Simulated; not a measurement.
# ZnCl2 (model structure): what the settings do to the optical spectrum

How far do the settings move the optical read-outs of ZnCl2 (model structure)? The cell was made here by substitution or stacking, whether or not such a phase is known.

Calculated with an electronic-structure code; DFT, PBE, plane-wave PAW, default files, scalar-relativistic, independent-particle optical response without local fields.

## Step 1: Starting point

The cell holds 3 atoms: 1 Zn and 2 Cl. Cell: a = 3.631 Å, b = 3.631 Å, c = 29.289 Å, α = 90.0°, β = 90.0°, γ = 60.0°. All Cd replaced by Zn in a single layer of CdCl2. Vacuum lies along c. The height across the vacuum is the one that the program set for its solve, not the one typed.

## Step 2: Relaxation

Spectra hang on bond lengths, so the cell is first brought to its minimum.

This step: DFT, PBE, plane-wave PAW, default files, scalar-relativistic, relaxation.

Input file input.yaml:

```yaml
crystal:
  lattice:
    - [3.63094828, 0.0, 0.0]
    - [1.81547414, 3.14449344, 0.0]
    - [0.0, 0.0, 18.91]
  atoms:
    - { symbol: Zn, position: [0.66666667, 0.66666667, 0.5] }
    - { symbol: Cl, position: [0.0, 0.0, 0.5725656] }
    - { symbol: Cl, position: [0.33333333, 0.33333333, 0.4274344] }
  periodic: [true, true, false]
kpoints:
  mp_grid: { grid: [8, 8, 1] }
scf:
  occupations: { method: fermi_dirac, width: 0.05 }
hamiltonian:
  xc: pbe
  pseudopotentials: { kind: paw }
output:
  forces: true
  stress: true
relax:
  f_tol: 0.02
  max_steps: 50
  cell: {}
```

The run is started by

```
$ dft run input.yaml --threads 4 --pin off --max-ram 8192MiB --backend cpu --events-out ev --progress --plain --runs-dir out
```

Numbers of over 12 decimals in the logs are rounded to 6 here.

The program printed:

```text
[...]
F+E_penalty+E_count = -5481.28737651 eV   max|allowed force component| = 1.114e-2 eV/Å   (the final SCF, on the basis selected at the relaxed cell)
  cell:  # Å, volume = 329.6441 Å³
    - [3.605007, 0, 0]
    - [1.802503, 3.122027, 0]
    - [0, 0, 29.288861984]
  atoms:
    - { symbol: Zn, position: [0.666667, 0.666667, 0.322819] }
    - { symbol: Cl, position: [1.5109444017439869e-19, 0, 0.369417] }
    - { symbol: Cl, position: [0.333333, 0.333333, 0.276221] }
[key lines of the parts left out:]
SCF converged after 6 iterations
Free energy (F): -5481.287377 eV
Fermi energy:    -5.596308 eV
P = ½ c Tr σ = -0.0369 N/m
```

It took 4.3 s on 4 threads of Intel Xeon Platinum 8488C (Sapphire Rapids), shared host; peak memory 0.65 GiB; 14 s of CPU time.

With the open boundary the program solves in a cell lengthened to 29.3 Å along the normal; volumes below are of that cell.

Relaxation path:

```
step  energy less that of the first step (eV)  largest force component (eV/Å)  volume (Å³)
   1                                   0.0000                          0.1119       334.41
   2                                  -0.0035                          0.0101       332.34
   3                                  -0.0046                          0.0110       329.64
  4*                                  -0.0044                          0.0111       329.64
```

Relaxation steps marked * repeat the geometry before them on a plane-wave basis chosen anew for their cell, so energy and pressure can jump there.

Forces are held to the 12 operations that the run works with; a distortion that breaks them can't arise in this run.

| cell as run | before | after | change |
| --- | --- | --- | --- |
| a (Å) | 3.631 | 3.605 | -0.7 % |
| b (Å) | 3.631 | 3.605 | -0.7 % |

Final coordinates:

```xyz
3
Lattice="3.6050 0.0000 0.0000 1.8025 3.1220 0.0000 0.0000 0.0000 29.2889" Properties=species:S:1:pos:R:3
Zn    3.6050    2.0814    9.4550
Cl    0.0000    0.0000   10.8198
Cl    1.8025    1.0407    8.0902
```

The relaxation ends with a largest force component of 0.011 eV/Å.

## Step 3: Spectrum

The spectrum is a sum over vertical transitions between filled and empty bands at the fixed density, so many empty bands are needed.

This step: DFT, PBE, plane-wave PAW, default files, scalar-relativistic, independent-particle optical response without local fields.

Input file input.yaml:

```yaml
crystal:
  lattice:
    - [3.605006651, 0.0, 0.0]
    - [1.8025033255, 3.1220273406, 0.0]
    - [0.0, 0.0, 17.73]
  atoms:
    - { symbol: Zn, position: [0.6666666667, 0.6666666667, 0.5] }
    - { symbol: Cl, position: [0.0, 0.0, 0.5769770589] }
    - { symbol: Cl, position: [0.3333333333, 0.3333333333, 0.4230229411] }
kpoints:
  mp_grid: { grid: [9, 9, 1] }
scf:
  occupations: { method: fixed }
hamiltonian:
  xc: pbe
  pseudopotentials: { kind: paw }
output:
  optics:
    e_range: [0, 20]
    de: 0.05
    sigma: 0.15
    nscf_kmesh: { grid: [15, 15, 1] }
    bands: { spectra_wanted_up_to: 20 }
```

The program printed:

```text
[...]
Crystal: 3 atoms, lattice volume = 199.550 Å³
Basis set: ecut = 420 eV, 3875 PW (Γ)
Bands: 17, of which v1, the nominal top of the filled ones, is band 13 counted from 1 (12 counted from 0)
[...]
k-points: 12 of 81
[...]
SCF 1 converged in 10 iterations: F = -5481.287422 eV  dr2 = 1.08e-12
[...]
SCF converged after 10 iterations
Free energy (F): -5481.287422 eV
[...]
Fermi energy:    -4.400291 eV
[...]
(head of the table of spectra)
# eps_inf(xx yy zz) = 2.018453 2.018453 1.895671
# eps_inf_bands = all
# eps_inf_summed_bands(xx yy zz) = 2.000884 2.000884 1.878094
# eps_inf_completed(xx yy zz) = 2.018453 2.018453 1.895671
# k_sum = mesh_cells
# eps2_relative_error = 0.0005
# eps_inf_relative_error = 0.0040
# f_sum_n_eff(xx yy zz) = 14.353354 14.353354 14.344871 of n_electrons = 26.000000
# f_sum_n_eff_momentum_only(xx yy zz) = 18.419682 18.419682 18.311830
# n_bands = 68
# n_bands_set_by = photon_energy
# valid_up_to_ev = 26.065744
# evaluated_top_ev = 43.600000
# all_electron_strengths = true
# band_completion = completed
# lanczos_steps = 7
# wanted_up_to_ev = 20.000000
# change_inside_cells = 0.0001 (estimated)
```

It took 13 s on 4 threads; peak memory 1.1 GiB.

Numbers from this step:

| Property | Result |
| --- | --- |
| static polarisability along x | 1.437 Å |
| onset (0.5 % absorbance, or the direct gap if higher) | 4.736 eV |
| strongest absorbance peak | 7.585 eV |
| peak absorbance | 18.85 % |
| least direct gap on the mesh | 4.479 eV |
| bands summed | 68 |
| spectra valid up to | 26.07 eV |
| program's estimate of the k-sum error in Im epsilon | 0.05 % |
| electrons in the f-sum | 14.35 |

The absorbance of the free sheet, E ∥ x or y has structure finer than the step of the table below, so its rows give means over 0.5 eV, whole bins alone (the curve runs from 0 to 20 eV). Peaks (eV: height): 6.35: 14.9, 7.60: 18.8, 9.25: 13.5, 10.25: 15.7, 11.25: 14.1, 12.65: 10.1.

Table of absorbance of the free sheet, E ∥ x or y by photon energy; means over each step:

photon energy (eV), absorbance of the free sheet, E ∥ x or y (%) and a bar:
```
      4.0        0.0 
      4.5        0.1 
      5.0        2.3 ####
      5.5        3.5 #######
      6.0        5.6 ##########
      6.5       12.0 ######################
      7.0        8.8 ################
      7.5       16.1 ##############################
      8.0       11.5 #####################
      8.5        6.8 #############
      9.0        9.6 ##################
      9.5       10.9 ####################
     10.0       12.7 ########################
     10.5       13.0 ########################
     11.0       11.2 #####################
     11.5       12.0 ######################
     12.0        8.0 ###############
     12.5        9.2 #################
     13.0        7.8 ###############
     13.5        8.0 ###############
     14.0        5.5 ##########
     14.5        6.4 ############
     15.0        6.3 ############
     15.5        4.1 ########
     16.0        4.1 ########
     16.5        3.9 #######
     17.0        4.4 ########
     17.5        3.7 #######
     18.0        3.1 ######
     18.5        3.3 ######
     19.0        3.4 ######
     19.5        3.1 ######
```

## Step 4: Open boundary along the normal

A sheet's results per area should not hang on the cell's height; this step tests that.

input.yaml: that of step 3 with these lines changed.

```diff
@@ -9,2 +9,3 @@
     - { symbol: Cl, position: [0.3333333333, 0.3333333333, 0.4230229411] }
+  periodic: [true, true, false]
 kpoints:
```

The program printed:

```text
[...]
Crystal: 3 atoms, lattice volume = 329.310 Å³
Basis set: ecut = 420 eV, 6361 PW (Γ)
Bands: 17, of which v1, the nominal top of the filled ones, is band 13 counted from 1 (12 counted from 0)
[...]
k-points: 12 of 81
[...]
SCF 1 converged in 10 iterations: F = -5481.287439 eV  dr2 = 3.12e-13
[...]
SCF converged after 10 iterations
Free energy (F): -5481.287439 eV
[...]
Fermi energy:    -7.893402 eV
[...]
(head of the table of spectra)
# eps_inf(xx yy zz) = 1.617163 1.617163 1.542733
# eps_inf_bands = all
# eps_inf_summed_bands(xx yy zz) = 1.606637 1.606637 1.532212
# eps_inf_completed(xx yy zz) = 1.617163 1.617163 1.542733
# k_sum = mesh_cells
# eps2_relative_error = 0.0005
# eps_inf_relative_error = 0.0043
# f_sum_n_eff(xx yy zz) = 14.386560 14.386560 14.376162 of n_electrons = 26.000000
# f_sum_n_eff_momentum_only(xx yy zz) = 18.452365 18.452365 18.355797
# n_bands = 90
# n_bands_set_by = photon_energy
# valid_up_to_ev = 26.662245
# evaluated_top_ev = 43.700000
# all_electron_strengths = true
# band_completion = completed
# lanczos_steps = 6
# wanted_up_to_ev = 20.000000
# change_inside_cells = 0.0001 (estimated)
```

Wall time 24 s (4 threads); peak memory 1.3 GiB.

Read-outs, printed or worked out from the files:

| Item | Value |
| --- | --- |
| strongest absorbance peak | 7.586 eV |
| peak absorbance | 18.89 % |
| bands summed | 90 |
| spectra valid up to | 26.66 eV |
| electrons in the f-sum | 14.39 |

The absorbance of the free sheet has structure finer than the step of the table below, so its rows give means over 0.5 eV, whole bins alone (the curve runs from 0 to 20 eV). Peaks (eV: height): base run 6.35: 14.9, 7.60: 18.8, 9.25: 13.5, 10.25: 15.7, 11.25: 14.1, 12.65: 10.1; open boundary along the normal 6.35: 14.9, 7.60: 18.9, 9.25: 13.5, 10.25: 15.8, 11.25: 14.6.

The runs together. The absorbance of the free sheet by photon energy; means over each step:

```csv
photon energy (eV),base run (%),open boundary along the normal (%)
4.0,7.1e-5,7.1e-5
4.5,0.131,0.131
5.0,2.31,2.31
5.5,3.53,3.53
6.0,5.57,5.57
6.5,12.0,12.0
7.0,8.79,8.78
7.5,16.1,16.1
8.0,11.5,11.5
8.5,6.83,6.63
9.0,9.58,9.95
9.5,10.9,10.7
10.0,12.7,12.7
10.5,13.0,12.9
11.0,11.2,11.2
11.5,12.0,11.6
12.0,7.97,8.97
12.5,9.23,8.84
13.0,7.81,7.76
13.5,8.03,7.29
14.0,5.51,6.41
14.5,6.36,6.21
15.0,6.28,6.12
15.5,4.09,4.33
16.0,4.13,3.99
16.5,3.92,4.09
17.0,4.45,4.23
17.5,3.71,3.63
18.0,3.06,3.15
18.5,3.29,3.37
19.0,3.40,3.28
19.5,3.06,3.09
```

The static polarisability stays at 1.44 Å, the least direct gap stays at 4.48 eV, the onset stays at 4.74 eV and the strongest peak hardly moves (7.585 to 7.586 eV), at 1.8 times the base run's time.

## Step 5: Cutoff, 600 eV

The plane-wave cutoff bounds the basis of the wave functions.

input.yaml: that of step 4 with these lines changed.

```diff
@@ -9,3 +9,2 @@
     - { symbol: Cl, position: [0.3333333333, 0.3333333333, 0.4230229411] }
-  periodic: [true, true, false]
 kpoints:
@@ -17,2 +16,4 @@
   pseudopotentials: { kind: paw }
+basis:
+  ecutwfc: 600
 output:
```

The program printed:

```text
[...]
Crystal: 3 atoms, lattice volume = 199.550 Å³
Basis set: ecut = 600 eV, 6629 PW (Γ)
Bands: 17, of which v1, the nominal top of the filled ones, is band 13 counted from 1 (12 counted from 0)
[...]
k-points: 12 of 81
[...]
SCF 1 converged in 10 iterations: F = -5481.291030 eV  dr2 = 2.20e-12
[...]
SCF converged after 10 iterations
Free energy (F): -5481.291030 eV
[...]
Fermi energy:    -4.401092 eV
[...]
(head of the table of spectra)
# eps_inf(xx yy zz) = 2.018331 2.018331 1.895572
# eps_inf_bands = all
# eps_inf_summed_bands(xx yy zz) = 2.000744 2.000744 1.877978
# eps_inf_completed(xx yy zz) = 2.018331 2.018331 1.895572
# k_sum = mesh_cells
# eps2_relative_error = 0.0006
# eps_inf_relative_error = 0.0041
# f_sum_n_eff(xx yy zz) = 14.353639 14.353639 14.344796 of n_electrons = 26.000000
# f_sum_n_eff_momentum_only(xx yy zz) = 18.419371 18.419371 18.311571
# n_bands = 68
# n_bands_set_by = photon_energy
# valid_up_to_ev = 26.072550
# evaluated_top_ev = 43.600000
# all_electron_strengths = true
# band_completion = completed
# lanczos_steps = 8
# wanted_up_to_ev = 20.000000
# change_inside_cells = 0.0001 (estimated)
```

The job ended after 20 s (4 threads; peak memory 1.5 GiB; 76 s of CPU time).

Numbers from this step:

```
onset (0.5 % absorbance, or the direct gap if higher) : 4.737 eV
peak absorbance                                       : 18.85 %
least direct gap on the mesh                          : 4.481 eV
bands summed                                          : 68
spectra valid up to                                   : 26.07 eV
program's estimate of the k-sum error in Im epsilon   : 0.06 %
electrons in the f-sum                                : 14.35
```

The absorbance of the free sheet has structure finer than the step of the table below, so its rows give means over 1 eV, whole bins alone (the curve runs from 0 to 20 eV). Peaks (eV: height): base run 6.3: 14.9, 7.6: 18.8, 9.2: 13.5, 10.2: 15.7, 11.2: 14.1, 12.7: 10.1; cutoff, 600 eV 6.3: 14.9, 7.6: 18.8, 9.2: 13.5, 10.2: 15.7, 11.2: 14.1, 12.7: 10.1.

The runs together. The absorbance of the free sheet by photon energy; means over each step:

```csv
photon energy (eV),base run (%),"cutoff, 600 eV (%)"
3,0,0
4,0.00551,0.00542
5,2.05,2.05
6,7.17,7.16
7,10.5,10.5
8,11.9,11.9
9,9.61,9.61
10,12.3,12.3
11,11.8,11.9
12,8.86,8.86
13,8.42,8.42
14,6.17,6.17
15,5.92,5.92
16,4.08,4.08
17,4.18,4.18
18,3.19,3.19
19,3.28,3.28
```

The static polarisability stays at 1.44 Å, the least direct gap stays at 4.48 eV, the onset stays at 4.74 eV and the strongest peak hardly moves (7.585 to 7.586 eV), at 1.5 times the base run's time.

## Step 6: Cost and result

Times are for 4 threads of Intel Xeon Platinum 8488C (Sapphire Rapids), shared host. Results by setting:

| no. | run | static polarisability along x (Å) | least direct gap on the mesh (eV) | onset (0.5 % absorbance, or the direct gap if higher) (eV) | strongest absorbance peak (eV) | time | memory (GiB) |
| --- | --- | --- | --- | --- | --- | --- | --- |
| 1 | spectrum | 1.437 | 4.479 | 4.736 | 7.585 | 13 s | 1.1 |
| 2 | open boundary along the normal | 1.437 | 4.479 | 4.736 | 7.586 | 24 s | 1.3 |
| 3 | cutoff, 600 eV | 1.437 | 4.481 | 4.737 | 7.586 | 20 s | 1.5 |

## Step 7: Outcome

* static polarisability along x: 1.44 Å
* onset (0.5 % absorbance, or the direct gap if higher): 4.74 eV
* strongest absorbance peak: 7.58 eV
* peak absorbance: 18.9 %

What this shows: The static polarisability changes by under 1 % in “cutoff, 600 eV” and “open boundary along the normal”. In the base run the highest peak of the absorbance is 18.9 % of normally incident light, at 7.58 eV (E ∥ x, up to 20 eV). Excitons and phonon-assisted transitions are missing, and so are local fields; PBE gaps are as a rule too small, which pulls the onset down and the polarisability up. In the base run ε includes the program's bounded estimate of what the bands above those summed add. In the base run the cell is 17.7 Å high, and the in-plane polarisability is (ε − 1) times that height over 4π; a run in another cell uses its own height.

[Logs are printed without paths, hosts, clocks, repeated set-up lines and the standing remarks that a program may print on its own settings, such as how far it seeks lower states.]

[Hosts, paths, dates, database ids (printed as entryN), source tags and the programs' standing remarks are cut or masked in the printed files.]
